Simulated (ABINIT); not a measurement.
# TlBr (Pm-3m): G0W0 in ABINIT against the wavefunction cutoff in GW, part 2 of 2

Wanted: the cheapest wavefunction cutoff in GW that holds the gap of TlBr (Pm-3m).

ABINIT 10.8.3; PBE and many-body steps on it, plane waves. Known limits of the many-body steps: not at the basis limit; exchange with frozen shells missing; no spin-orbit coupling; coarse k mesh.

So far. Step 2 (Screening, 4×4×4 mesh, 153 bands, screening to 195.9 eV): Local fields lower ε∞ by 15 %. On a Γ-centred mesh this coarse the value itself is usually too large, while a short band sum pulls it down. Step 5 (13.5 Ha): The gap on the mesh goes from 1.86 eV to 2.85 eV, a correction of +0.99 eV.

**6. Screening, 4×4×4 mesh, 153 bands, screening to 195.9 eV**

This step: RPA screening on PBE, plane waves, norm-conserving pseudopotentials.

Input file run.abi:

```
acell 3*1.0 Angstrom
rprim 
  3.980000000000 0.000000000000 0.000000000000
  0.000000000000 3.980000000000 0.000000000000
  0.000000000000 0.000000000000 3.980000000000
ntypat 2
znucl 81 35
natom 2
typat 1 2
xred 
  0.000000000000 0.000000000000 0.000000000000
  0.500000000000 0.500000000000 0.500000000000
pp_dirpath "pseudos"
pseudos "Tl.upf, Br.upf"
ecut 27
ngkpt 4 4 4
nshiftk 1
shiftk 0 0 0
kptopt 1
chksymbreak 0
istwfk *1
occopt 1
irdwfk 1
optdriver 3
nband 153
ecuteps 7.2
inclvkb 2
awtr 1
symchi 1
ecutwfn 20.2
indata_prefix "in"
outdata_prefix "out"
tmpdata_prefix "tmp"
```

Command:

```bash
$ OMP_NUM_THREADS=1 mpirun -n 4 abinit run.abi > log
```

The program printed:

```text
.Version 10.8.3 of ABINIT. v10.8.2 released Aug 2026.

 Symmetries : space group Pm -3 m (#221); Bravais cP (primitive cubic)
[... echo of the input left out ...]
== DATASET  1 ==================================================================
-   mpi_nproc: 4, omp_nthreads: 1 (-1 if OMP is not activated)

--- !DatasetInfo
iteration_state: {dtset: 1, }
dimensions: {natom: 2, nkpt: 10, mband: 153, nsppol: 1, nspinor: 1, nspden: 1, mpw: 1856, }
cutoff_energies: {ecut:  20.2, pawecutdg:  -1.0, }
[...]
--------------------------------------------------------------------------------
[... chi0 elements left out ...]
 For q-point:  0.000010 0.000020 0.000030
  dielectric constant =   6.5261
  dielectric constant without local fields =   7.7029

  Average fulfillment of the sum rule on Im[epsilon] for q-point    1 :    108.40  [%]
[... wings left out ...]
  q-point number  2        q = ( 0.250000, 0.000000, 0.000000) [r.l.u.]
--------------------------------------------------------------------------------
[... chi0 elements left out ...]
  Average fulfillment of the sum rule on Im[epsilon] for q-point    2 :    135.87  [%]

 [... 8 further q-points ...]
```

The job ended after 29 s (4 MPI ranks of AMD EPYC 7R13 (Zen 3), shared host; peak memory 0.87 GiB).

Numbers from this step:

- ε∞ with local fields, on this mesh, along the program's q direction: 6.526
- the same without local fields: 7.703
- plasma frequency: 20.91 eV
- plane waves in the screening matrix: 389

**7. 20.2 Ha**

This step: G0W0 on PBE, plane waves, norm-conserving pseudopotentials.

run.abi: that of step 6 with these lines changed.

```diff
@@ -23,8 +23,17 @@
 irdwfk 1
-optdriver 3
+optdriver 4
 nband 153
+gwcalctyp 0
+ecutsigx 20.2
+symsigma 1
+nkptgw 2
+kptgw 
+  0.5000000000 0.0000000000 0.0000000000
+  0.0000000000 0.0000000000 0.0000000000
+bdgw 
+  8 13
+  8 12
 ecuteps 7.2
-inclvkb 2
-awtr 1
-symchi 1
+irdscr 1
+ppmodel 1
 ecutwfn 20.2
```

The program printed:

```text
.Version 10.8.3 of ABINIT. v10.8.2 released Aug 2026.

 Symmetries : space group Pm -3 m (#221); Bravais cP (primitive cubic)
[... echo of the input left out ...]
== DATASET  1 ==================================================================
-   mpi_nproc: 4, omp_nthreads: 1 (-1 if OMP is not activated)

--- !DatasetInfo
iteration_state: {dtset: 1, }
dimensions: {natom: 2, nkpt: 10, mband: 153, nsppol: 1, nspinor: 1, nspden: 1, mpw: 1856, }
cutoff_energies: {ecut:  20.2, pawecutdg:  -1.0, }
[...]
Band     E0 <VxcDFT>   SigX SigC(E0)      Z dSigC/dE  Sig(E)    E-E0       E
[...]
11   9.211  -8.095  -3.645  -3.992   0.818  -0.222  -7.720   0.375   9.586
       12   9.211  -8.095  -3.645  -3.992   0.818  -0.222  -7.720   0.375   9.586

== END DATASET(S) ==============================================================
================================================================================

 -outvars: echo values of variables after computation  --------
           etotal      0.0000000000E+00
            nband         153
             nkpt          10
          spgroup         221
 [... the other variables as echoed above ...]

 Calculation completed.
```

It took 39 s on 4 MPI ranks; peak memory 1.1 GiB; 2.6 min of CPU time.

This step gave:

* G0W0 gap on the points computed: 2.829 eV
* starting gap on the mesh: 1.863 eV
* k of the valence top: 0.5, 0, 0
* k of the conduction bottom: 0.5, 0, 0
* least direct G0W0 gap on the computed points: 2.829 eV

Against the run before, the gap moves by −0.026 eV.

**8. Screening, 4×4×4 mesh, 153 bands, screening to 195.9 eV**

This step: RPA screening on PBE, plane waves, norm-conserving pseudopotentials.

run.abi: that of step 7 with these lines changed.

```diff
@@ -23,18 +23,8 @@
 irdwfk 1
-optdriver 4
+optdriver 3
 nband 153
-gwcalctyp 0
-ecutsigx 20.2
-symsigma 1
-nkptgw 2
-kptgw 
-  0.5000000000 0.0000000000 0.0000000000
-  0.0000000000 0.0000000000 0.0000000000
-bdgw 
-  8 13
-  8 12
 ecuteps 7.2
-irdscr 1
-ppmodel 1
-ecutwfn 20.2
+inclvkb 2
+awtr 1
+symchi 1
 indata_prefix "in"
```

The program printed:

```text
.Version 10.8.3 of ABINIT. v10.8.2 released Aug 2026.

 Symmetries : space group Pm -3 m (#221); Bravais cP (primitive cubic)
[... echo of the input left out ...]
== DATASET  1 ==================================================================
-   mpi_nproc: 4, omp_nthreads: 1 (-1 if OMP is not activated)

--- !DatasetInfo
iteration_state: {dtset: 1, }
dimensions: {natom: 2, nkpt: 10, mband: 153, nsppol: 1, nspinor: 1, nspden: 1, mpw: 2897, }
cutoff_energies: {ecut:  27.0, pawecutdg:  -1.0, }
[...]
--------------------------------------------------------------------------------
[... chi0 elements left out ...]
 For q-point:  0.000010 0.000020 0.000030
  dielectric constant =   6.5279
  dielectric constant without local fields =   7.7052

  Average fulfillment of the sum rule on Im[epsilon] for q-point    1 :    108.42  [%]
[... wings left out ...]
  q-point number  2        q = ( 0.250000, 0.000000, 0.000000) [r.l.u.]
--------------------------------------------------------------------------------
[... chi0 elements left out ...]
  Average fulfillment of the sum rule on Im[epsilon] for q-point    2 :    135.88  [%]

 [... 8 further q-points ...]
```

Run time: 40 s. Hardware: 4 MPI ranks; peak memory 1 GiB.

This step gave:

```
ε∞ with local fields, on this mesh, along the program's q direction : 6.528
the same without local fields                                       : 7.705
plasma frequency                                                    : 20.91 eV
plane waves in the screening matrix                                 : 389
```

**9. 27 Ha**

This step: G0W0 on PBE, plane waves, norm-conserving pseudopotentials.

run.abi: that of step 8 with these lines changed.

```diff
@@ -23,8 +23,17 @@
 irdwfk 1
-optdriver 3
+optdriver 4
 nband 153
+gwcalctyp 0
+ecutsigx 27
+symsigma 1
+nkptgw 2
+kptgw 
+  0.5000000000 0.0000000000 0.0000000000
+  0.0000000000 0.0000000000 0.0000000000
+bdgw 
+  8 13
+  8 12
 ecuteps 7.2
-inclvkb 2
-awtr 1
-symchi 1
+irdscr 1
+ppmodel 1
 indata_prefix "in"
```

The program printed:

```text
.Version 10.8.3 of ABINIT. v10.8.2 released Aug 2026.

 Symmetries : space group Pm -3 m (#221); Bravais cP (primitive cubic)
[... echo of the input left out ...]
== DATASET  1 ==================================================================
-   mpi_nproc: 4, omp_nthreads: 1 (-1 if OMP is not activated)

--- !DatasetInfo
iteration_state: {dtset: 1, }
dimensions: {natom: 2, nkpt: 10, mband: 153, nsppol: 1, nspinor: 1, nspden: 1, mpw: 2897, }
cutoff_energies: {ecut:  27.0, pawecutdg:  -1.0, }
[...]
Band     E0 <VxcDFT>   SigX SigC(E0)      Z dSigC/dE  Sig(E)    E-E0       E
[...]
11   9.211  -8.096  -3.650  -3.992   0.818  -0.222  -7.725   0.371   9.582
       12   9.211  -8.096  -3.650  -3.992   0.818  -0.222  -7.725   0.371   9.582

== END DATASET(S) ==============================================================
================================================================================

 -outvars: echo values of variables after computation  --------
           etotal      0.0000000000E+00
            nband         153
             nkpt          10
          spgroup         221
 [... the other variables as echoed above ...]

 Calculation completed.
```

Wall time 40 s (4 MPI ranks); peak memory 1.3 GiB; 2.6 min of CPU time.

This step gave:

* G0W0 gap on the points computed: 2.83 eV
* starting gap on the mesh: 1.863 eV
* k of the valence top: 0.5, 0, 0
* k of the conduction bottom: 0.5, 0, 0
* least direct G0W0 gap on the computed points: 2.83 eV

Against the run before, the gap moves by +0.001 eV.

**10. Side by side**

Times are wall times on 4 MPI ranks of AMD EPYC 7R13 (Zen 3), shared host, good to a factor of about two. A run's time includes the screening step that it read.

```tsv
run	mesh	bands	screening cutoff (eV)	DFT gap (eV)	gap on the mesh (eV)	direct (eV)	ε∞ used	time
8.1 Ha	4×4×4	153	195.9	1.863	2.898	2.898	6.50	59 s
13.5 Ha	4×4×4	153	195.9	1.863	2.855	2.855	6.53	71 s
20.2 Ha	4×4×4	153	195.9	1.863	2.829	2.829	6.53	68 s
27 Ha	4×4×4	153	195.9	1.863	2.830	2.830	6.53	80 s
```

**11. What came out**

| Quantity | Value |
| --- | --- |
| 8.1 Ha | 2.898 eV |
| 13.5 Ha | 2.855 eV |
| 20.2 Ha | 2.829 eV |
| 27 Ha | 2.830 eV |
| known limits | not at the basis limit; exchange with frozen shells missing; no spin-orbit coupling; coarse k mesh |

The setting moved: wavefunction cutoff in GW. From 8.1 Ha to 27 Ha the gap moves by −0.07 eV. It holds to 0.03 eV from 13.5 Ha on. Bands and screening cutoff are coupled, so a series along one setting does not show full convergence. The exchange cutoff follows the wavefunction cutoff here. Bands and cutoff are finite, so the gap is not at the basis limit. The miss can reach some tenths of an eV and take either sign; the mesh is an error of its own. In the G0W0 runs levels were corrected at 2 k points alone, so a gap called «on the mesh» is the least over those, and an edge elsewhere would be missed. The 4×4×4 mesh is coarse for this cell, which bears on the long-range parts of exchange and screening. Where an edge is built on 6p states of lead, bismuth or thallium, scalar-relativistic gaps usually stand too wide, by a few tenths to over one eV. The norm-conserving file of at least one element keeps a d shell over frozen s and p shells of the same row. Exchange with those shells is missing from the self-energy, an error of 0.3 to 0.9 eV in cases checked, whose sign depends on which edge lies on those atoms. The many-body steps are scalar-relativistic: spin-orbit coupling is not in them.

[Paths, hosts, dates, memory and timing lines, banners, echoed tables and standing remarks are left out of the program output.]

[Logs are printed without paths, hosts, clocks, repeated set-up lines and the standing remarks that a program may print on its own settings, such as how far it seeks lower states.]

[Runs of the session that timed out or met a known fault of the program may be left out.]

[Hosts, paths, dates, database ids (printed as entryN), source tags and the programs' standing remarks are cut or masked in the printed files.]

[G0W0 gaps are taken among the corrected bands and points alone; a level outside them can change the order at an edge.]

[Where the unnamed code stands beside ABINIT at settings called matched, ABINIT's density can come from a denser mesh and the files from another edition; pairs whose starting gaps differed by over 0.03 eV were left out, so agreement reads better than it is.]
